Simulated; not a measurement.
# BP (F-43m): Mn_B, q = 0, part 2 of 2

One charge state (0) of a substitutional impurity in BP (F-43m), run in a cell of 54 host atoms with 1 B taken out and 1 Mn put in.

Plane-wave PAW DFT, r2SCAN; relaxation and single points of a defect supercell.

So far: Set-up; Geometry, r2SCAN.

**3. Single point on the relaxed structure**

Level of this step: plane-wave PAW DFT, r2SCAN; single point of a neutral defect supercell on the structure relaxed with r2SCAN; PAW set soft_1.

This run also reports how far each state near the gap is spread.

File q0.point/input.yaml:

```yaml
crystal:
  checkpoint: "../q0.relax.run"
  host: checkpoint
basis:
  ecutwfc: 500
  xc_grid: 2
hamiltonian:
  xc: r2scan
  pseudopotentials: { kind: paw, paw: { folder: soft_1 } }
kpoints:
  mp_grid: { grid: [2, 2, 2], shift: [0.5, 0.5, 0.5] }
scf:
  occupations: { method: fixed }
  max_iter: 80
output:
  forces: true
  eigenvalues: true
  charged_corrections:
    epsilon: 9.31
    static_epsilon: 9.42
    defect_position: [0.666667, 0.333333, 0.666667]
  eigenstates: { localisation: true }
  populations: true
  band_densities: [{ bands: [v1, v1] }, { bands: [c1, c1] }]
  write_density: true
  write_potential: true
  volumetric_format: npy
  elf: true
checkpoint:
  read: "../q0.relax.run"
  write: "../q0.point.run"
  compress: false
  write_wavefunctions: false
  write_every: 100000
```

Command:

```bash
$ dft run input.yaml --threads 4 --pin off --max-ram 7536MiB --backend cpu --events-out ev --progress --plain --runs-dir out
```

Numbers of over 12 decimals in the logs are rounded to 6 here.

Output:

```text
[...]
crystal.checkpoint: the structure is that of <dir>, a `relax` run, at its step 4: its result, under r2scan at a charge of 0 e; 54 atoms read, 0 with a starting moment; crystal.structure_sha256 for this input is
[...]
Crystal: 54 atoms, lattice volume = 630.129 Å³
Basis set: ecut = 500 eV, 16049 PW (Γ), exchange–correlation on 144×144×144 points (8 copies of the dense FFT grid, shifted against one another)
Bands: 168, of which v1, the nominal top of the filled ones, is band 114 counted from 1 (113 counted from 0)
Symmetry: 1 space group operations
[...]
k-points: 4 of 8 (time reversal used)
[...]
Stability of the state it starts from, as read at its close in the unpolarized treatment: not read negative (Ritz values of 1 − χ₀K, real part plus size of imaginary part, from 0.95 to 1.3, by its mixing steps under no symmetry)
[...]
SCF iter   1: F=—  HF=-28494.759340 eV  |F-HF|=—  |Δ(HF+E_count)|=         —  Δρ=9.08e-7  dr2=5.97e-9  dr2_τ=8.16e-11  ethr=8.27e-12  ⟨swp⟩=3.0  Hψ=1581  notcnv=0
[...]
SCF iter   2: F=-28494.759340 eV  HF=-28494.759340 eV  |F-HF|=3.64e-8  |Δ(HF+E_count)|=   2.51e-9  Δρ=2.27e-6  dr2=3.82e-8  dr2_τ=5.20e-10  ethr=2.62e-12  ⟨swp⟩=10.8  Hψ=3393  notcnv=0
SCF 1 converged in 2 iterations: F = -28494.759340 eV  dr2 = 3.82e-8
[...]
SCF converged after 2 iterations
Free energy (F): -28494.759340 eV
[...]
Internal energy: -28494.759340 eV  (E = F + TS)
E sigma→0 (E₀):  -28494.759340 eV
Fermi energy:    9.479735 eV
[...]
--- Forces (eV/Å), atoms counted from 1 ---
  atom   1  B      0.00004333    -0.00043964    -0.00065685
  atom   2  P     -0.00028503    -0.00264362    -0.00587594
  [... 2 atoms left out ...]
  atom   5  B     -0.00134056     0.00556156     0.00116715
  [... 3 atoms left out ...]
  atom   9  B     -0.00177649     0.00356578     0.00549797
  [... 1 atom left out ...]
  atom  11  B      0.00208287    -0.00126993     0.00050004
  [... 10 atoms left out ...]
  atom  22  P      0.00143163    -0.00207227     0.00244911
  [... 1 atom left out ...]
  atom  24  P     -0.01143866    -0.00189254    -0.00067788
  [... 3 atoms left out ...]
  atom  28  P     -0.00210679     0.00600412    -0.00556172
  [... 11 atoms left out ...]
  atom  40  P      0.00164199    -0.00360194    -0.00158171
  [... 2 atoms left out ...]
  atom  43  B      0.00103874    -0.00185725     0.00546978
  [... 3 atoms left out ...]
  atom  47  Mn    -0.01202208    -0.01166579    -0.01133244
  [... 5 atoms left out ...]
  atom  53  B      0.00260446    -0.00189846     0.00134890
  [... 1 atom left out ...]
  max |Σ_I F_I| component: 1.33e-3 eV/Å
--- Band table (eV) ---
[...]
[... further k-points left out ...]
--- Löwdin populations: 54 sites ---
  site symbol       q [e]
     0      B      3.6346
     1      P      4.2748
  [... 2 atoms left out ...]
     4      B      3.6549
  [... 3 atoms left out ...]
     8      B      3.6549
  [... 1 atom left out ...]
    10      B      3.6545
  [... 10 atoms left out ...]
    21      P      4.4999
  [... 1 atom left out ...]
    23      P      4.5062
  [... 3 atoms left out ...]
    27      P      4.5062
  [... 11 atoms left out ...]
    39      P      4.5063
  [... 2 atoms left out ...]
    42      B      3.6545
  [... 3 atoms left out ...]
    46     Mn     14.6398
  [... 5 atoms left out ...]
    52      B      3.6544
  [... 1 atom left out ...]
  spilling = 0.008450 (of n_electrons = 228.000000)
--- Band densities, each state counted as filled ---
  window                                       electrons  max residual (eV)  cut levels
  bands: [v1, v1]                               2.000000             1.8e-9           1
  bands: [c1, c1]                               2.000000             1.4e-4           0
```

It took 30 s on 4 threads of Arm Neoverse V1, shared host; peak memory 2.7 GiB; 1.9 min of CPU time.

From eigenstates.tsv, first k-point; energies on the run's zero. The participation number counts the atoms that a state is spread over, of 54; bands count from 0.

```csv
spin,band,energy (eV),occupation,participation,largest share on,share
both,108,8.221,2.00,37.4,Mn47,0.10
both,109,8.364,2.00,44.1,Mn47,0.08
both,110,9.013,2.00,43.2,Mn47,0.07
both,111,9.013,2.00,43.2,Mn47,0.07
both,112,9.204,2.00,2.3,Mn47,0.65
both,113,9.204,2.00,2.3,Mn47,0.65
both,114,10.916,0.00,7.3,Mn47,0.34
both,115,11.390,0.00,49.8,Mn47,0.04
both,116,11.390,0.00,49.8,Mn47,0.04
both,117,11.460,0.00,44.3,Mn47,0.07
both,118,11.474,0.00,9.0,Mn47,0.30
```

Under r2SCAN at the first k-point of a 2×2×2 shifted mesh, the highest filled state is spread over 2 of 54 atoms, and the lowest empty one, 1.71 eV above it, is spread over 7 of 54 atoms.

Valence electrons by atom (Löwdin), nearest atoms first, with the excess over far atoms of the same element, which can also hold differences between inequivalent host sites (the log counts sites from 0):

```
atom  distance from the centre (Å)  electrons  excess
Mn47                          0.01     14.640       -
 P40                          2.10      4.506   0.219
 P28                          2.10      4.506   0.219
 P24                          2.10      4.506   0.219
 P22                          2.11      4.500   0.213
 B11                          3.23      3.655   0.020
 B53                          3.23      3.654   0.020
  B9                          3.23      3.655   0.020
```

Smooth density of the highest filled band in the ac plane at fractional y = 0.333, through the centre, with atoms of B and Mn within 0.45 Å of it.

Ten steps, logarithmic in the rise over the least value, from '0' (0.0 Å⁻³) to '9' (1.7 Å⁻³), each cell a mean:
```
000000000011100011100000000
000000000011100001100000000
000000000000000000000000000
000000000000000000000000000
000000000000000111000000000
000000000000001233210000000
000000000000001368741000000
000000000010001269973100011
000000000011000147984200011
100000000001100123564210001
000000000000000001222110000
000000000000000000001000000
000000000000000000000000000
000000000000000011000000011
100000000000000011100000011
000000000000000000000000001
000000000000000000000000000
000000000000000000000000000
000000000000000000000000000
000000000000000000000000000
000000000000000000000000000
000000000000000000000000000
000000000000000000000000000
000000000011000010000000000
```
Columns run along a (9.6 Å), rows up along c (9.6 Å). Atoms in or near the plane, at fractional coordinates: B at (0.00, 0.00), B at (0.00, 0.33), B at (0.00, 0.67), B at (0.33, 0.00), B at (0.33, 0.33), B at (0.33, 0.67), B at (0.67, 0.00), B at (0.67, 0.33), Mn at (0.67, 0.67).

Smooth density of the lowest empty band in the ac plane at fractional y = 0.333, through the centre, with atoms of B and Mn within 0.45 Å of it.

Ten steps, logarithmic in the rise over the least value, from '_' (0.00 × 1e-1 Å⁻³) to '@' (9.13 × 1e-1 Å⁻³), each cell a mean:
```
____________________......______....__________________
______________________________________________________
________________________..........____________________
________________________..::::::......________________
______________________....::::::..::::....____________
________________________..::--====++==--::..__________
________________________..::--++**%%##==--::..________
______________..____..____::--==##@@@@##==::..________
....______..............__..::::==##@@%%**::....____..
....______......____......__..::::==****++::....____..
....______......______....____..::::======--::::..____
__________________________..____....::------::::..____
..__________________________....____....::::::....____
....__________________________......____........____..
::..__________________________........______________..
....____________________________....__________________
__________________________________..__________________
__________..__________________........________________
________......________________......__________________
________......________________....____________________
__________....________________________________________
______________________________________________________
__________________......______......__________________
__________________..::....____......__________________
```
Columns run along a (9.6 Å), rows up along c (9.6 Å). Atoms in or near the plane, at fractional coordinates: B at (0.00, 0.00), B at (0.00, 0.33), B at (0.00, 0.67), B at (0.33, 0.00), B at (0.33, 0.33), B at (0.33, 0.67), B at (0.67, 0.00), B at (0.67, 0.33), Mn at (0.67, 0.67).

Electrostatic potential energy in the ac plane at fractional y = 0.333, through the centre, with atoms of B and Mn within 0.45 Å of it. With pseudopotentials it is smooth inside the atoms' cores, unlike the true potential.

Values in eV, 13 rows by 16 columns, each cell a mean:
```
-22  -4   0  -6  -2 -18 -11   2  -8  -2 -12 -19   2  -4  -4  -6
  7   9   3 -17 -10   6   9   8  -6 -10   5   9   9  -3 -19  -3
  9  12  11   5   1   7  12  12   8   1   3  10  12  10   3   2
-11   9  11   8 -13 -15   6  11   8 -19 -29 -13   9  11   5 -18
-30  -5   4   1  -8 -29 -13   6   4  -8 -31 -33  -5   6   4 -14
  2   5   0 -20  -8   3   3   3 -12  -7  -2 -11   0   0 -15  -2
  8  11   9  -1  -4   7  11  10   1  -4   6  10  11   9  -2  -3
  2  11  12   8  -4  -4   9  12  10   1  -6   7  12  12   6  -7
-29   0   7   6 -13 -32 -11   7   7  -3 -30 -21   6   7   5 -23
-11  -1  -2 -15  -3  -7  -5   3 -13  -8  -4 -10   3  -8 -13  -1
  9  10   7  -9  -9   7  10   9  -4 -13   3  10  10   3 -13  -3
  7  12  12   8   0   4  11  12  10   3   1   9  12  11   6   1
-21   5  10   8 -17 -27  -2   9   8  -4 -29 -13   8  10   4 -25
```
Columns run along a (9.6 Å; values clipped at the 3rd and 97th percentile), rows up along c (9.6 Å). Atoms in or near the plane, at fractional coordinates: B at (0.00, 0.00), B at (0.00, 0.33), B at (0.00, 0.67), B at (0.33, 0.00), B at (0.33, 0.33), B at (0.33, 0.67), B at (0.67, 0.00), B at (0.67, 0.33), Mn at (0.67, 0.67).

**4. Summary of results**

```json
{"charge": "0", "total moment": "none, the run has no spin polarisation", "energy gained in the first finished relaxation of this state as set up": "2.72 eV, from the randomly displaced start", "largest displacement from the ideal sites": "0.14 Å", "neighbours of Mn47": "P 2.10, P 2.10, P 2.10, P 2.10, B 3.23, B 3.23, B 3.23, B 3.23, B 3.23, B 3.23, B 3.23, B 3.23, B 3.23, B 3.24 Å", "move of Mn47 off its site": "0.01 Å", "highest filled state at the first k-point": "spread over 2 of 54 atoms", "lowest empty state at the first k-point": "1.71 eV above it, spread over 7 of 54 atoms"}
```

At charge 0 the cell relaxes by 2.72 eV from its start (a figure that depends in part on that start) in its first finished relaxation; after the last one (r2SCAN) atoms stand up to 0.14 Å from the ideal sites; at the first k-point the highest filled state is spread over 2 of 54 atoms and the lowest empty one lies 1.71 eV above it. place-levels (r2SCAN) holds charge 0 at 0 μB (lowest), 4 μB (0.40 eV over the lowest) and 2 μB (0.46 eV over the lowest), and puts (+1/0) at 0.11 eV and (0/−1) at 1.42 eV (with band filling) (no change of the lowest state) above the valence top, with a gap of 1.41 eV. The energy fell by 2.719 eV from the randomly displaced start; against the sites as typed, P22 ends farthest off, by 0.14 Å, once the mean shift is taken out. What this leaves open: r2SCAN makes the gap too small and tends to spread out bound carriers.

[Logs are printed without paths, hosts, clocks, repeated set-up lines and the standing remarks that a program may print on its own settings, such as how far it seeks lower states.]

[Hosts, paths, dates, database ids (printed as entryN), source tags and the programs' standing remarks are cut or masked in the printed files.]

[A defect's name tells the site on which it was built; relaxed atoms can leave that site.]

[For some hosts the program warned that the k-mesh of the response run may be too coarse for force constants and the static dielectric constant; such warnings are not shown here.]
